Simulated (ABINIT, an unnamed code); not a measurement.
# K2LiAlH6 (Fm-3m): bands and cutoff in G0W0 with ABINIT, part 2 of 2

What does each rung of G0W0 on K2LiAlH6 (Fm-3m) buy?

ABINIT 10.8.3.22 (patched build); LDA and many-body steps on it, plane waves. Known limits of the many-body steps: not at the basis limit; coarse k mesh.

So far. Step 3 (Screening, 2×2×2 mesh, 38 bands, screening to 62.6 eV): Local fields lower ε∞ by 12 %. On a Γ-centred mesh this coarse the value itself is usually too large, while a short band sum pulls it down. Step 4 (38 bands, 62.6 eV): The gap on the mesh goes from 2.15 eV to 4.15 eV, a correction of +1.99 eV.

## (6) 92 bands, 114.3 eV

This step: G0W0 on LDA, plane waves, norm-conserving pseudopotentials.

run.abi

```
acell 3*1.0 Angstrom
rprim 
  -0.000000000000 3.880349530400 3.880349530400
  3.880349530400 0.000000000000 3.880349530400
  3.880349530400 3.880349530400 0.000000000000
ntypat 4
znucl 19 3 13 1
natom 10
typat 1 1 2 3 4 4 4 4 4 4
xred 
  0.750000000000 0.750000000000 0.750000000000
  0.250000000000 0.250000000000 0.250000000000
  0.500000000000 0.500000000000 0.500000000000
  0.000000000000 -0.000000000000 -0.000000000000
  0.772107360000 0.227892640000 0.227892640000
  0.772107360000 0.227892640000 0.772107360000
  0.227892640000 0.772107360000 0.772107360000
  0.227892640000 0.772107360000 0.227892640000
  0.227892640000 0.227892640000 0.772107360000
  0.772107360000 0.772107360000 0.227892640000
pp_dirpath "pseudos"
pseudos "K.upf, Li.upf, Al.upf, H.upf"
ecut 33
ngkpt 2 2 2
nshiftk 1
shiftk 0 0 0
kptopt 1
chksymbreak 0
istwfk *1
occopt 1
irdwfk 1
optdriver 4
nband 92
gwcalctyp 0
ecutsigx 33
symsigma 1
nkptgw 2
kptgw 
  0.5000000000 0.5000000000 0.0000000000
  0.0000000000 0.0000000000 0.0000000000
bdgw 
  14 18
  14 19
ecuteps 4.2
irdscr 1
ppmodel 1
indata_prefix "in"
outdata_prefix "out"
tmpdata_prefix "tmp"
```

The run is started by

```bash
$ abinit run.abi > log
```

Numbers of over 12 decimals in the logs are rounded to 6 here.

Log:

```text
.Version 10.8.3.22 of ABINIT. v10.8.2 released Aug 2026.

 Symmetries : space group Fm -3 m (#225); Bravais cF (face-center cubic)
[... echo of the input left out ...]
== DATASET  1 ==================================================================
-   mpi_nproc: 1, omp_nthreads: -1 (-1 if OMP is not activated)

--- !DatasetInfo
iteration_state: {dtset: 1, }
dimensions: {natom: 10, nkpt: 3, mband: 92, nsppol: 1, nspinor: 1, nspden: 1, mpw: 7144, }
cutoff_energies: {ecut:  33.0, pawecutdg:  -1.0, }
electrons: {nelect:   3.00000000E+01, charge:   0.00000000E+00, occopt:   1.00000000E+00, tsmear:   1.00000000E-02, }

 SIGMA: Calculation of the GW corrections

 Based on a program developped by R.W. Godby, V. Olevano, G. Onida, and L. Reining.
 Incorporated in ABINIT by V. Olevano, G.-M. Rignanese, and M. Torrent.
.Using double precision arithmetic ; gwpc =  8

[... cell and pseudopotentials left out ...]
--------------------------------------------------------------------------------

 ==== K-mesh for the wavefunctions ====
 Number of points in the irreducible wedge :     3
[... list of points left out ...]
 Together with 48 symmetry operations and time-reversal symmetry
 yields     8 points in the full Brillouin Zone.

 ==== Q-mesh for screening function ====
 Number of points in the irreducible wedge :     3
[... list of points left out ...]
 Together with 48 symmetry operations and time-reversal symmetry
 yields     8 points in the full Brillouin Zone.

 vcoul_init : cutoff-mode = AUXILIARY_FUNCTION
 q-points for optical limit:   1
     1)      0.000010    0.000020    0.000030
 setmesh: FFT mesh size selected  =    54x   54x   54
          total number of points  =       157464

 Number of electrons calculated from density =   30.0000; Expected =   30.0000
[...]
number of omega for Sigma on real axis              0
 max omega for Sigma on real axis  [eV]           0.00
 zcut for avoiding poles [eV]                     0.10

 EPSILON^-1 parameters (SCR file):
 dimension of the eps^-1 matrix on file            331
 dimension of the eps^-1 matrix used               331
 number of plane-waves for wavefunctions          7119
 number of bands                                    92
 number of q-points in IBZ                           3
 number of frequencies                               2
 number of real frequencies                          1
 number of imag frequencies                          1

 matrix elements of self-energy operator (all in [eV])

 Perturbative Calculation

--- !SelfEnergy_ee
iteration_state: {dtset: 1, }
kpoint     : [   0.500,    0.500,    0.000, ]
spin       : 1
KS_gap     :    3.368
QP_gap     :    5.596
Delta_QP_KS:    2.228
data: !SigmaeeData |
     Band     E0 <VxcDFT>   SigX SigC(E0)      Z dSigC/dE  Sig(E)    E-E0       E
       14  -0.020 -10.407 -13.655   2.110   0.775  -0.290 -11.289  -0.882  -0.902
       15   2.200 -11.328 -14.264   1.949   0.800  -0.250 -12.117  -0.789   1.411
       16   5.569  -8.666  -3.769  -3.175   0.835  -0.198  -7.228   1.438   7.007
[...]
--- !SelfEnergy_ee
iteration_state: {dtset: 1, }
kpoint     : [   0.000,    0.000,    0.000, ]
spin       : 1
KS_gap     :    2.726
QP_gap     :    4.628
Delta_QP_KS:    1.902
data: !SigmaeeData |
     Band     E0 <VxcDFT>   SigX SigC(E0)      Z dSigC/dE  Sig(E)    E-E0       E
[...]
18   7.342  -8.598  -3.679  -3.343   0.821  -0.218  -7.305   1.293   8.635
       19   7.342  -8.598  -3.679  -3.343   0.821  -0.218  -7.305   1.293   8.635

== END DATASET(S) ==============================================================
================================================================================

 -outvars: echo values of variables after computation  --------
           etotal      0.0000000000E+00
            nband          92
             nkpt           3
          spgroup         225
 [... the other variables as echoed above ...]

 Calculation completed.
```

This step gave:

```yaml
g0w0_gap_on_the_points_computed: 4.102 eV
starting_gap_on_the_mesh: 2.154 eV
k_of_the_valence_top: 0.5, 0.5, 0
k_of_the_conduction_bottom: 0, 0, 0
z_at_the_valence_top: 0.8
z_at_the_conduction_bottom: 0.826
least_direct_g0w0_gap_on_the_computed_points: 4.628 eV
```

Against G0W0 in ABINIT (2×2×2 mesh, 38 bands, screening to 62.6 eV, Godby-Needs plasmon pole), the gap moves by −0.046 eV.

## (7) Screening, 2×2×2 mesh, 204 bands, screening to 176.9 eV

This step: RPA screening on LDA, plane waves, norm-conserving pseudopotentials.

run.abi, as its differences from that of step 6:

```diff
@@ -31,17 +31,8 @@
 irdwfk 1
-optdriver 4
-nband 92
-gwcalctyp 0
-ecutsigx 33
-symsigma 1
-nkptgw 2
-kptgw 
-  0.5000000000 0.5000000000 0.0000000000
-  0.0000000000 0.0000000000 0.0000000000
-bdgw 
-  14 18
-  14 19
-ecuteps 4.2
-irdscr 1
-ppmodel 1
+optdriver 3
+nband 204
+ecuteps 6.5
+inclvkb 2
+awtr 1
+symchi 1
 indata_prefix "in"
```

The run is started by

```bash
$ abinit run.abi > log
```

Log:

```text
.Version 10.8.3.22 of ABINIT. v10.8.2 released Aug 2026.

 Symmetries : space group Fm -3 m (#225); Bravais cF (face-center cubic)
[... echo of the input left out ...]
== DATASET  1 ==================================================================
-   mpi_nproc: 1, omp_nthreads: -1 (-1 if OMP is not activated)

--- !DatasetInfo
iteration_state: {dtset: 1, }
dimensions: {natom: 10, nkpt: 3, mband: 204, nsppol: 1, nspinor: 1, nspden: 1, mpw: 7144, }
cutoff_energies: {ecut:  33.0, pawecutdg:  -1.0, }
[...]
--------------------------------------------------------------------------------
[... chi0 elements left out ...]
 For q-point:  0.000010 0.000020 0.000030
  dielectric constant =   4.2479
  dielectric constant without local fields =   4.8287

  Average fulfillment of the sum rule on Im[epsilon] for q-point    1 :     76.23  [%]
[... wings left out ...]
  q-point number  2        q = ( 0.500000, 0.000000, 0.000000) [r.l.u.]
--------------------------------------------------------------------------------
[... chi0 elements left out ...]
  Average fulfillment of the sum rule on Im[epsilon] for q-point    2 :     79.10  [%]

 [... 1 further q-points ...]
```

Numbers from this step:

- ε∞ with local fields, on this mesh, along the program's q direction: 4.248
- the same without local fields: 4.829
- plasma frequency: 18.81 eV
- plane waves in the screening matrix: 609

## (8) 204 bands, 176.9 eV

This step: G0W0 on LDA, plane waves, norm-conserving pseudopotentials.

run.abi, as its differences from that of step 7:

```diff
@@ -31,8 +31,17 @@
 irdwfk 1
-optdriver 3
+optdriver 4
 nband 204
+gwcalctyp 0
+ecutsigx 33
+symsigma 1
+nkptgw 2
+kptgw 
+  0.5000000000 0.5000000000 0.0000000000
+  0.0000000000 0.0000000000 0.0000000000
+bdgw 
+  14 18
+  14 19
 ecuteps 6.5
-inclvkb 2
-awtr 1
-symchi 1
+irdscr 1
+ppmodel 1
 indata_prefix "in"
```

The run is started by

```bash
$ abinit run.abi > log
```

Log:

```text
.Version 10.8.3.22 of ABINIT. v10.8.2 released Aug 2026.

 Symmetries : space group Fm -3 m (#225); Bravais cF (face-center cubic)
[... echo of the input left out ...]
== DATASET  1 ==================================================================
-   mpi_nproc: 1, omp_nthreads: -1 (-1 if OMP is not activated)

--- !DatasetInfo
iteration_state: {dtset: 1, }
dimensions: {natom: 10, nkpt: 3, mband: 204, nsppol: 1, nspinor: 1, nspden: 1, mpw: 7144, }
cutoff_energies: {ecut:  33.0, pawecutdg:  -1.0, }
[...]
Band     E0 <VxcDFT>   SigX SigC(E0)      Z dSigC/dE  Sig(E)    E-E0       E
[...]
18   7.342  -8.598  -3.679  -3.643   0.818  -0.223  -7.555   1.043   8.385
       19   7.342  -8.598  -3.679  -3.643   0.818  -0.223  -7.555   1.043   8.385

== END DATASET(S) ==============================================================
================================================================================

 -outvars: echo values of variables after computation  --------
           etotal      0.0000000000E+00
            nband         204
             nkpt           3
          spgroup         225
 [... the other variables as echoed above ...]

 Calculation completed.
```

Numbers from this step:

```yaml
g0w0_gap_on_the_points_computed: 4.219 eV
starting_gap_on_the_mesh: 2.154 eV
k_of_the_valence_top: 0.5, 0.5, 0
k_of_the_conduction_bottom: 0, 0, 0
least_direct_g0w0_gap_on_the_computed_points: 4.719 eV
```

Against G0W0 in ABINIT (2×2×2 mesh, 92 bands, screening to 114.3 eV, Godby-Needs plasmon pole), the gap moves by +0.117 eV.

## (9) The runs together

```
                run   mesh  bands  screening cutoff (eV)  DFT gap (eV)  gap on the mesh (eV)  direct (eV)  ε∞ used
  38 bands, 62.6 eV  2×2×2     38                   62.6         2.154                 4.148        4.707     4.21
 92 bands, 114.3 eV  2×2×2     92                  114.3         2.154                 4.102        4.628     4.23
204 bands, 176.9 eV  2×2×2    204                  176.9         2.154                 4.219        4.719     4.25
```

## (10) Summary of results

| Item | Value |
| --- | --- |
| 38 bands, 62.6 eV | 4.148 eV |
| 92 bands, 114.3 eV | 4.102 eV |
| 204 bands, 176.9 eV | 4.219 eV |
| known limits | not at the basis limit; coarse k mesh |

**Reading.** From the first rung to the last the gap moves by +0.07 eV. The gap turns back along the series, so no limit is drawn from it. In the G0W0 runs levels were corrected at 2 k points alone, so a gap called «on the mesh» is the least over those, and an edge elsewhere would be missed. The 2×2×2 mesh is coarse for this cell, which bears on the long-range parts of exchange and screening.

[Paths, hosts, dates, memory and timing lines, banners, echoed tables and standing remarks are left out of the program output.]

[Logs are printed without paths, hosts, clocks, repeated set-up lines and the standing remarks that a program may print on its own settings, such as how far it seeks lower states.]

[Runs of the session that timed out or met a known fault of the program may be left out.]

[Hosts, paths, dates, database ids (printed as entryN), source tags and the programs' standing remarks are cut or masked in the printed files.]

[G0W0 gaps are taken among the corrected bands and points alone; a level outside them can change the order at an edge.]

[Where the unnamed code stands beside ABINIT at settings called matched, ABINIT's density can come from a denser mesh and the files from another edition; pairs whose starting gaps differed by over 0.03 eV were left out, so agreement reads better than it is.]
